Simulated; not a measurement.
# AlN (F-43m): V_N, q = +1

How does the lattice of AlN (F-43m) respond to V_N at charge +1, and which states lie at the filling edge? The model is a cell of 54 host atoms with 1 N taken out.

Main program and level: unnamed code; plane-wave PAW DFT, r2SCAN; relaxation and single points of a defect supercell at fixed charge in a uniform background.

## Step 1: Starting point

The cell holds 53 atoms: 27 Al and 26 N. Its edges and angles: a = 9.408 Å, b = 9.408 Å, c = 9.408 Å, α = 60.0°, β = 60.0°, γ = 60.0°. It derives from AlN (space group F-43m). Nearest the centre at fractional (0.417, 0.417, 0.417): Al32 at 1.92 Å, Al28 at 1.92 Å, Al27 at 1.92 Å, Al44 at 1.92 Å, N24 at 3.14 Å, N29 at 3.14 Å, N22 at 3.14 Å, N31 at 3.14 Å. The cell carries charge +1.

Structure file:

```xyz
53
Lattice="0.0000 6.6525 6.6525 6.6525 0.0000 6.6525 6.6525 6.6525 0.0000" Properties=species:S:1:pos:R:3 pbc="T T T"
Al    0.0000    0.0000    0.0000
N     1.1088    1.1088    1.1088
Al    2.2175    2.2175    0.0000
N     3.3263    3.3263    1.1088
Al    4.4350    4.4350    0.0000
N     5.5438    5.5438    1.1088
Al    2.2175    0.0000    2.2175
N     3.3263    1.1088    3.3263
Al    4.4350    2.2175    2.2175
N     5.5438    3.3263    3.3263
Al    6.6525    4.4350    2.2175
N     7.7613    5.5438    3.3263
Al    4.4350    0.0000    4.4350
N     5.5438    1.1088    5.5438
Al    6.6525    2.2175    4.4350
N     7.7613    3.3263    5.5438
Al    8.8700    4.4350    4.4350
N     9.9788    5.5438    5.5438
Al    0.0000    2.2175    2.2175
N     1.1088    3.3263    3.3263
Al    2.2175    4.4350    2.2175
N     3.3263    5.5438    3.3263
Al    4.4350    6.6525    2.2175
N     5.5438    7.7613    3.3263
Al    2.2175    2.2175    4.4350
N     3.3263    3.3263    5.5438
Al    4.4350    4.4350    4.4350
Al    6.6525    6.6525    4.4350
N     7.7613    7.7613    5.5438
Al    4.4350    2.2175    6.6525
N     5.5438    3.3263    7.7613
Al    6.6525    4.4350    6.6525
N     7.7613    5.5438    7.7613
Al    8.8700    6.6525    6.6525
N     9.9788    7.7613    7.7613
Al    0.0000    4.4350    4.4350
N     1.1088    5.5438    5.5438
Al    2.2175    6.6525    4.4350
N     3.3263    7.7613    5.5438
Al    4.4350    8.8700    4.4350
N     5.5438    9.9788    5.5438
Al    2.2175    4.4350    6.6525
N     3.3263    5.5438    7.7613
Al    4.4350    6.6525    6.6525
N     5.5438    7.7613    7.7613
Al    6.6525    8.8700    6.6525
N     7.7613    9.9788    7.7613
Al    4.4350    4.4350    8.8700
N     5.5438    5.5438    9.9788
Al    6.6525    6.6525    8.8700
N     7.7613    7.7613    9.9788
Al    8.8700    8.8700    8.8700
N     9.9788    9.9788    9.9788
```

Known beforehand: the electronic dielectric constant, 4.64, and the static one, 8.51, computed on the host (DFPT, PBEsol, on the r2SCAN cell), and a cell off the functional's own equilibrium shifts the ionic part.

The relaxed host is scaled by +1.5 % along all axes; the dielectric constants are those of the unstrained host.

The cell's shortest repeat is 9.4 Å.

## Step 2: Geometry, r2SCAN

Each atom starts 0.05 Å or so off its site in a random direction: a symmetric start keeps its symmetry, and would miss off-centre moves and Jahn–Teller distortions. Forces are taken at one point at (¼, ¼, ¼). The cell holds 1 electron fewer than the neutral one, with a uniform background that keeps it neutral on the whole.

The input, qp1.relax/input.yaml:

```yaml
crystal:
  lattice:
    - [0.0, 6.65250271, 6.65250271]
    - [6.65250271, 0.0, 6.65250271]
    - [6.65250271, 6.65250271, 0.0]
  atoms:
    - { symbol: Al, position: [0.0, 0.0, 0.0] }
    - { symbol: "N", position: [0.08333333, 0.08333333, 0.08333333] }
    - { symbol: Al, position: [0.0, 0.0, 0.33333333] }
    - { symbol: "N", position: [0.08333333, 0.08333333, 0.41666667] }
    - { symbol: Al, position: [0.0, 0.0, 0.66666667] }
    - { symbol: "N", position: [0.08333333, 0.08333333, 0.75] }
    - { symbol: Al, position: [0.0, 0.33333333, 0.0] }
    - { symbol: "N", position: [0.08333333, 0.41666667, 0.08333333] }
    - { symbol: Al, position: [0.0, 0.33333333, 0.33333333] }
    - { symbol: "N", position: [0.08333333, 0.41666667, 0.41666667] }
    - { symbol: Al, position: [0.0, 0.33333333, 0.66666667] }
    - { symbol: "N", position: [0.08333333, 0.41666667, 0.75] }
    - { symbol: Al, position: [0.0, 0.66666667, 0.0] }
    - { symbol: "N", position: [0.08333333, 0.75, 0.08333333] }
    - { symbol: Al, position: [0.0, 0.66666667, 0.33333333] }
    - { symbol: "N", position: [0.08333333, 0.75, 0.41666667] }
    - { symbol: Al, position: [0.0, 0.66666667, 0.66666667] }
    - { symbol: "N", position: [0.08333333, 0.75, 0.75] }
    - { symbol: Al, position: [0.33333333, 0.0, 0.0] }
    - { symbol: "N", position: [0.41666667, 0.08333333, 0.08333333] }
    - { symbol: Al, position: [0.33333333, 0.0, 0.33333333] }
    - { symbol: "N", position: [0.41666667, 0.08333333, 0.41666667] }
    - { symbol: Al, position: [0.33333333, 0.0, 0.66666667] }
    - { symbol: "N", position: [0.41666667, 0.08333333, 0.75] }
    - { symbol: Al, position: [0.33333333, 0.33333333, 0.0] }
    - { symbol: "N", position: [0.41666667, 0.41666667, 0.08333333] }
    - { symbol: Al, position: [0.33333333, 0.33333333, 0.33333333] }
    - { symbol: Al, position: [0.33333333, 0.33333333, 0.66666667] }
    - { symbol: "N", position: [0.41666667, 0.41666667, 0.75] }
    - { symbol: Al, position: [0.33333333, 0.66666667, 0.0] }
    - { symbol: "N", position: [0.41666667, 0.75, 0.08333333] }
    - { symbol: Al, position: [0.33333333, 0.66666667, 0.33333333] }
    - { symbol: "N", position: [0.41666667, 0.75, 0.41666667] }
    - { symbol: Al, position: [0.33333333, 0.66666667, 0.66666667] }
    - { symbol: "N", position: [0.41666667, 0.75, 0.75] }
    - { symbol: Al, position: [0.66666667, 0.0, 0.0] }
    - { symbol: "N", position: [0.75, 0.08333333, 0.08333333] }
    - { symbol: Al, position: [0.66666667, 0.0, 0.33333333] }
    - { symbol: "N", position: [0.75, 0.08333333, 0.41666667] }
    - { symbol: Al, position: [0.66666667, 0.0, 0.66666667] }
    - { symbol: "N", position: [0.75, 0.08333333, 0.75] }
    - { symbol: Al, position: [0.66666667, 0.33333333, 0.0] }
    - { symbol: "N", position: [0.75, 0.41666667, 0.08333333] }
    - { symbol: Al, position: [0.66666667, 0.33333333, 0.33333333] }
    - { symbol: "N", position: [0.75, 0.41666667, 0.41666667] }
    - { symbol: Al, position: [0.66666667, 0.33333333, 0.66666667] }
    - { symbol: "N", position: [0.75, 0.41666667, 0.75] }
    - { symbol: Al, position: [0.66666667, 0.66666667, 0.0] }
    - { symbol: "N", position: [0.75, 0.75, 0.08333333] }
    - { symbol: Al, position: [0.66666667, 0.66666667, 0.33333333] }
    - { symbol: "N", position: [0.75, 0.75, 0.41666667] }
    - { symbol: Al, position: [0.66666667, 0.66666667, 0.66666667] }
    - { symbol: "N", position: [0.75, 0.75, 0.75] }
  host:
    repeats: [3, 3, 3]
    atoms:
      - { symbol: Al, position: [0.0, 0.0, 0.0] }
      - { symbol: "N", position: [0.25, 0.25, 0.25] }
total_charge: 1
basis:
  ecutwfc: 500
  xc_grid: 2
hamiltonian:
  xc: r2scan
  pseudopotentials: { kind: paw, paw: { folder: soft_1 } }
kpoints:
  mp_grid: { grid: [1, 1, 1], shift: [0.25, 0.25, 0.25] }
scf:
  occupations: { method: fixed }
  max_iter: 80
output:
  forces: true
  charged_corrections:
    epsilon: 4.64
    static_epsilon: 8.51
    defect_position: [0.416667, 0.416667, 0.416667]
relax:
  f_tol: 0.02
  max_steps: 80
  random_displacement: { amplitude: 0.05, seed: 9171 }
checkpoint:
  write: "../qp1.relax.run"
  compress: false
  write_wavefunctions: true
  write_every: 100000
```

Command:

```console
$ dft run input.yaml --threads 4 --pin off --max-ram 7536MiB --backend cpu --events-out ev --progress --plain --runs-dir out
```

Numbers of over 12 decimals in the logs are rounded to 6 here.

Log:

```text
[... repeated set-up lines and file paths are left out, and long positions are rounded to six places ...]
Engine: dft, aarch64-unknown-linux-gnu
Pseudopotentials: kind: paw
Pseudopotential: Al, paw, valence charge 3, recommended cutoff 500 eV (meta_gga), soft_1/Al.paw
Pseudopotential: N, paw, valence charge 5, recommended cutoff 500 eV (meta_gga), soft_1/N.paw
Functional definition: r2SCAN
  parameter k0 = 0.174
  parameter k1 = 0.065
  parameter a1 = 4.9479
  exchange = r2scan_x(k0 = k0, k1 = k1, a1 = a1)
  correlation = r2scan_c
Crystal: 53 atoms, lattice volume = 588.824 Å³
Basis set: ecut = 500 eV, 15065 PW (Γ), exchange–correlation on 144×144×144 points (8 copies of the dense FFT grid, shifted against one another)
Bands: 158, of which v1, the nominal top of the filled ones, is band 105 counted from 1 (104 counted from 0)
Symmetry: 1 space group operations
k-points: 1
Non-local potential: Al, projectors of the file, l = 0: 2, l = 1: 2, l = 2: 1
Non-local potential: N, projectors of the file, l = 0: 2, l = 1: 2, l = 2: 1
PAW form: soft (Blöchl's): semilocal exchange-correlation on the pseudo side does not see the compensation charge
PAW frozen core: Al, regenerated for the run's functional (the file was generated under x = pbe(κ = 0.804, μ = 0.219515), c = pbe(β = 0.066725))
PAW frozen core: N, regenerated for the run's functional (the file was generated under x = pbe(κ = 0.804, μ = 0.219515), c = pbe(β = 0.066725))
PAW one-centre angular grid: Al, 302 points (default); XC on 160 Gauss nodes
PAW one-centre angular grid: N, 302 points (default); XC on 160 Gauss nodes
Initial density: superposition of atomic densities (chi_scale 0.1, normalization cell, long waves kept (reshape's long-wave potential 0.19 eV rms))
Initial wavefunctions: pseudopotential atomic-orbital guess
Functional: x = r2scan, c = r2scan; τ floored in thin density (d = 2e-4 eV/Å³)
SCF iter   1: F=—  HF=-24712.114553 eV  |F-HF|=—  |Δ(HF+E_count)|=         —  Δρ=1.32e-1  dr2=1.32e2  dr2_τ=1.39e1  ethr=3.10e-3  ⟨swp⟩=5.0  Hψ=513  notcnv=0  defer=49
preconditioner: auto → Resta (q_TF=auto, 2.298 Å⁻¹)  ε∞=3.3  [insulator: Δε(μ)=3.718 eV  Ē_g=14.697 eV  n_scr=112 (ndim 8)  ℏωp=22.2 eV  f_vac=0.000  ε∞_Penn≈3.3]
SCF iter   2: F=—  HF=-24679.752433 eV  |F-HF|=—  |Δ(HF+E_count)|=    3.24e1  Δρ=4.63e-2  dr2=8.12e0  dr2_τ=3.10e0  ethr=3.10e-3  ⟨swp⟩=3.0  Hψ=324  notcnv=0  defer=50
SCF iter   3: F=—  HF=-24682.260566 eV  |F-HF|=—  |Δ(HF+E_count)|=    2.51e0  Δρ=2.42e-2  dr2=2.25e0  dr2_τ=1.13e-1  ethr=3.10e-3  ⟨swp⟩=3.0  Hψ=210  notcnv=0  defer=50
SCF iter   4: F=—  HF=-24682.533292 eV  |F-HF|=—  |Δ(HF+E_count)|=   2.73e-1  Δρ=2.24e-3  dr2=2.58e-2  dr2_τ=3.14e-3  ethr=1.07e-3  ⟨swp⟩=3.0  Hψ=218  notcnv=0  defer=50
SCF iter   5: F=—  HF=-24682.535040 eV  |F-HF|=—  |Δ(HF+E_count)|=   1.75e-3  Δρ=1.12e-3  dr2=7.28e-3  dr2_τ=1.15e-3  ethr=1.23e-5  ⟨swp⟩=3.0  Hψ=219  notcnv=0  defer=51
SCF iter   6: F=—  HF=-24682.533959 eV  |F-HF|=—  |Δ(HF+E_count)|=   1.08e-3  Δρ=2.31e-4  dr2=3.97e-4  dr2_τ=1.55e-5  ethr=3.47e-6  ⟨swp⟩=3.0  Hψ=265  notcnv=0  defer=51
SCF iter   7: F=—  HF=-24682.534073 eV  |F-HF|=—  |Δ(HF+E_count)|=   1.14e-4  Δρ=7.26e-5  dr2=2.89e-5  dr2_τ=3.43e-6  ethr=1.89e-7  ⟨swp⟩=2.0  Hψ=217  notcnv=0  defer=51
SCF iter   8: F=-24682.534071 eV  HF=-24682.534074 eV  |F-HF|=2.23e-6  |Δ(HF+E_count)|=   1.43e-7  Δρ=3.03e-5  dr2=5.36e-6  dr2_τ=6.74e-7  ethr=4.76e-9  ⟨swp⟩=4.0  Hψ=385  notcnv=0
SCF 1 converged in 8 iterations: F = -24682.534071 eV  dr2 = 5.36e-6
  greatest PAW one-centre occupation: 0.797 electrons in one spin orbital (limit 2), on the N atom at site 42 (counted from 0), in its partial waves of l = 0
relax step   1: F+E_penalty+E_count = -24682.53407128 eV  Δ(F+E_penalty+E_count) = +0.000e0 eV  max|allowed force component| = 1.752e0 eV/Å  Δτ_max = 0.0000 Å  (8 SCF iters, dr2 threshold 1.00e-5 eV, accepted)
[... the SCF cycles and remarks between the steps are left out from here to the last step ...]
relax step   2: F+E_penalty+E_count = -24683.73259014 eV  Δ(F+E_penalty+E_count) = -1.199e0 eV  max|allowed force component| = 9.436e-1 eV/Å  Δτ_max = 0.1401 Å  (6 SCF iters, dr2 threshold 1.00e-4 eV, accepted)
relax step   3: F+E_penalty+E_count = -24684.19520290 eV  Δ(F+E_penalty+E_count) = -4.626e-1 eV  max|allowed force component| = 5.709e-2 eV/Å  Δτ_max = 0.0606 Å  (5 SCF iters, dr2 threshold 5.56e-5 eV, accepted)
relax step   4: F+E_penalty+E_count = -24684.19613726 eV  Δ(F+E_penalty+E_count) = -9.344e-4 eV  max|allowed force component| = 4.484e-2 eV/Å  Δτ_max = 0.0078 Å  (6 SCF iters, accepted)
relax step   5: F+E_penalty+E_count = -24684.19594588 eV  Δ(F+E_penalty+E_count) = +1.914e-4 eV  max|allowed force component| = 3.832e-2 eV/Å  Δτ_max = 0.0037 Å  (6 SCF iters, rejected (line search))
SCF iter   1: F=—  HF=-24684.197292 eV  |F-HF|=—  |Δ(HF+E_count)|=         —  Δρ=2.44e-4  dr2=3.86e-4  dr2_τ=1.09e-3  ethr=1.89e-6  ⟨swp⟩=4.0  Hψ=314  notcnv=0  defer=50
SCF iter   2: F=—  HF=-24684.197189 eV  |F-HF|=—  |Δ(HF+E_count)|=   1.03e-4  Δρ=1.34e-4  dr2=1.19e-4  dr2_τ=1.32e-6  ethr=1.84e-7  ⟨swp⟩=1.0  Hψ=166  notcnv=0  defer=47
SCF iter   3: F=—  HF=-24684.197152 eV  |F-HF|=—  |Δ(HF+E_count)|=   3.75e-5  Δρ=2.99e-5  dr2=3.89e-6  dr2_τ=7.07e-7  ethr=5.66e-8  ⟨swp⟩=2.0  Hψ=208  notcnv=0  defer=47
SCF iter   4: F=—  HF=-24684.196925 eV  |F-HF|=—  |Δ(HF+E_count)|=   2.26e-4  Δρ=1.16e-5  dr2=6.08e-7  dr2_τ=7.91e-8  ethr=1.85e-9  ⟨swp⟩=2.0  Hψ=215  notcnv=0  defer=47
SCF iter   5: F=-24684.196926 eV  HF=-24684.196926 eV  |F-HF|=5.12e-9  |Δ(HF+E_count)|=   2.15e-7  Δρ=4.50e-6  dr2=8.74e-8  dr2_τ=3.48e-9  ethr=4.76e-11  ⟨swp⟩=4.0  Hψ=415  notcnv=0
SCF 6 converged in 5 iterations: F = -24684.196926 eV  dr2 = 8.74e-8
relax step   6: F+E_penalty+E_count = -24684.19692567 eV  Δ(F+E_penalty+E_count) = -7.884e-4 eV  max|allowed force component| = 5.106e-3 eV/Å  Δτ_max = 0.0018 Å  (5 SCF iters, accepted)
NSCF: frozen V_eff on 1 k-points
the band table was solved once a step of the walk had ended and its energy, with any forces and stress, was formed, with the checks that follow a solve (941 applications of the Hamiltonian). They found nothing against the state; [...]
iter 1 solved again at ethr=4.17e-11 eV; its pass at ethr=3.10e-3 eV (dr2=8.75e-8 eV) is discarded
SCF iter   1: F=—  HF=-24684.196926 eV  |F-HF|=—  |Δ(HF+E_count)|=         —  Δρ=4.50e-6  dr2=8.75e-8  dr2_τ=3.48e-9  ethr=4.17e-11  ⟨swp⟩=1.0  Hψ=440  notcnv=0
SCF iter   2: F=-24684.196926 eV  HF=-24684.196926 eV  |F-HF|=8.23e-9  |Δ(HF+E_count)|=   6.09e-9  Δρ=2.65e-6  dr2=3.15e-8  dr2_τ=9.90e-10  ethr=4.17e-11  ⟨swp⟩=3.0  Hψ=345  notcnv=0
SCF 7 converged in 2 iterations: F = -24684.196926 eV  dr2 = 3.15e-8
NSCF: frozen V_eff on 1 k-points
the band table was solved once a step of the walk had ended and its energy, with any forces and stress, was formed, with the checks that follow a solve (636 applications of the Hamiltonian). They found nothing against the state; [...]
SCF converged after 2 iterations
Free energy (F): -24684.196926 eV
Harris-Foulkes:  -24684.196926 eV  (|F-HF|=8.23e-9)
Internal energy: -24684.196926 eV  (E = F + TS)
E sigma→0 (E₀):  -24684.196926 eV
Fermi energy:    6.632240 eV
--- Per-component energies (eV) ---
  E_band       = 207.597609
  E_kinetic    = 4063.390472
  E_local      = -5846.929167  (includes V_loc(G=0)·N_el)
  E_nonlocal   = 1129.800230
  E_hartree    = 2195.011651
  E_xc         = -2511.398024
  E_vxc        = -3059.232811  (∫ρ·V_xc dr)
  E_paw        = -16195.446374  (= ΣΔE_a)
  E_vpaw       = -633.029115  (= ΣTr[D̂ρ^β])
  E_aug_tail   = 0.000305  (compensation charges beyond the density's cutoff)
  E_vtau       = 163.574396  (kinetic-family band-sum trace: ∫τ·v_τ [+ j·A + Jᵃ·Aᵃ] dr)
  E_ewald      = -7516.234416
  E_core_change = -2.391603  (= ΣΔE_core)
  E_smearing   = -0.000000  (= −TS)
  E_closure    = -0.000000  (closes the sum)
  E_deformation_potential = 16.260550  (in the stress; not in F)
  Σ components = -24684.196926   (vs F -24684.196926, Δ=0.00e0)
--- Forces (eV/Å), atoms counted from 1 ---
  atom   1  Al    -0.00169361    -0.00067675     0.00388072
  atom   2  N      0.00068276     0.00061838    -0.00271378
  [... 9 atoms left out ...]
  atom  12  N      0.00149159     0.00191232    -0.00375433
  [... 3 atoms left out ...]
  atom  16  N     -0.00087255     0.00256526    -0.00159686
  [... 7 atoms left out ...]
  atom  24  N      0.00034619    -0.00183109    -0.00091876
  [... 2 atoms left out ...]
  atom  27  Al     0.00087917     0.00228708     0.00372634
  atom  28  Al     0.00032813    -0.00117837     0.00113342
  [... 2 atoms left out ...]
  atom  31  N     -0.00037623    -0.00108175    -0.00089359
  atom  32  Al    -0.00128418    -0.00068775     0.00023891
  [... 6 atoms left out ...]
  atom  39  N      0.00081306     0.00094104    -0.00199708
  [... 3 atoms left out ...]
  atom  43  N      0.00220292     0.00134665    -0.00246286
  atom  44  Al    -0.00163725    -0.00000721     0.00071337
  [... 9 atoms left out ...]
  max |Σ_I F_I| component: 9.24e-3 eV/Å
--- Charged-cell corrections in eV (Makov–Payne, q = +1.000 e, ε = 8.510) ---
  F (periodic)     = -24684.196926  (uncorrected; the corrections below are reported, never added to it)
  E_corr1          = +0.291544  (monopole, q²α_M/2εL)
  F Makov-Payne    = -24683.905382  (F + E_corr1; no measured alignment; for a localised charge, not one spread in a band: unchecked)
  no potential alignment in this run, which stands beside a crystal: run the host's input off dft write-host-input, and read the two finished runs by dft place-levels (neither reads a slab, a wire or a sheet, whose cell leaves a vacuum)
--- Band table (eV) ---
  k-point 0: bands = ["-9.2021", "-8.5276", "-8.1901", "-8.1900", [... 150 left out ...] "16.8958", "16.8960", "17.3573", "17.3930"]
--- Relaxed structure (6 steps of the walk, 5 accepted, 0 SCFs on fresh bases) ---
  F+E_penalty+E_count = -24684.19692567 eV   max|allowed force component| = 5.106e-3 eV/Å
  atoms:
    - { symbol: Al, position: [-0.000694, -4.228214373880757e-5, -0.000408] }
    - { symbol: N, position: [0.083091, 0.083743, 0.083317] }
    [... 9 atoms left out ...]
    - { symbol: N, position: [0.082842, 0.417411, 0.749306] }
    [... 3 atoms left out ...]
    - { symbol: N, position: [0.082790, 0.749782, 0.416999] }
    [... 7 atoms left out ...]
    - { symbol: N, position: [0.416774, 0.083424, 0.749365] }
    [... 2 atoms left out ...]
    - { symbol: Al, position: [0.328545, 0.329229, 0.328824] }
    - { symbol: Al, position: [0.329049, 0.329638, 0.678333] }
    [... 2 atoms left out ...]
    - { symbol: N, position: [0.416757, 0.749732, 0.083083] }
    - { symbol: Al, position: [0.329011, 0.678751, 0.329301] }
    [... 6 atoms left out ...]
    - { symbol: N, position: [0.749086, 0.083469, 0.416997] }
    [... 3 atoms left out ...]
    - { symbol: N, position: [0.749105, 0.417404, 0.083036] }
    - { symbol: Al, position: [0.678024, 0.329693, 0.329287] }
    [... 9 atoms left out ...]
```

It took 49 s on 4 threads of Arm Neoverse V1, shared host; peak memory 1.2 GiB.

Relaxation path:

```tsv
step	energy less that of the first step (eV)	largest force component (eV/Å)
1	0.0000	1.7522
2	-1.1985	0.9436
3	-1.6611	0.0571
4	-1.6621	0.0448
5	-1.6619	0.0383
6	-1.6629	0.0051
```

Relaxation step 5 was tried and not accepted.

The atoms that moved most (Å, from the sites as typed, ahead of the random displacement, the mean shift of all atoms taken out):

```tsv
atom	dx	dy	dz	length
Al27	-0.058	-0.058	-0.058	0.100
Al32	0.053	-0.052	0.053	0.091
Al28	0.052	0.053	-0.052	0.091
Al44	-0.052	0.052	0.052	0.090
Al23	-0.001	-0.003	-0.012	0.012
Al11	-0.003	-0.001	-0.012	0.012
Al38	-0.012	-0.003	-0.001	0.012
Al42	-0.012	-0.001	-0.004	0.012
```

The largest force component ends at 0.0051 eV/Å, within the tolerance of 0.02 eV/Å. The energy fell by 1.66 eV, counted from the randomly displaced start.

The atoms nearest to the centre after the run:

```tsv
atom	distance (Å)
Al44	2.008
Al28	2.010
Al32	2.013
Al27	2.023
N39	3.131
N24	3.133
N22	3.133
N43	3.133
N45	3.134
N12	3.135
N29	3.135
N26	3.135
N31	3.136
N10	3.136
N16	3.138
N33	3.138
```

[end of part 1 of 2]

[Logs are printed without paths, hosts, clocks, repeated set-up lines and the standing remarks that a program may print on its own settings, such as how far it seeks lower states.]

[Hosts, paths, dates, database ids (printed as entryN), source tags and the programs' standing remarks are cut or masked in the printed files.]

[A defect's name tells the site on which it was built; relaxed atoms can leave that site.]

[For some hosts the program warned that the k-mesh of the response run may be too coarse for force constants and the static dielectric constant; such warnings are not shown here.]
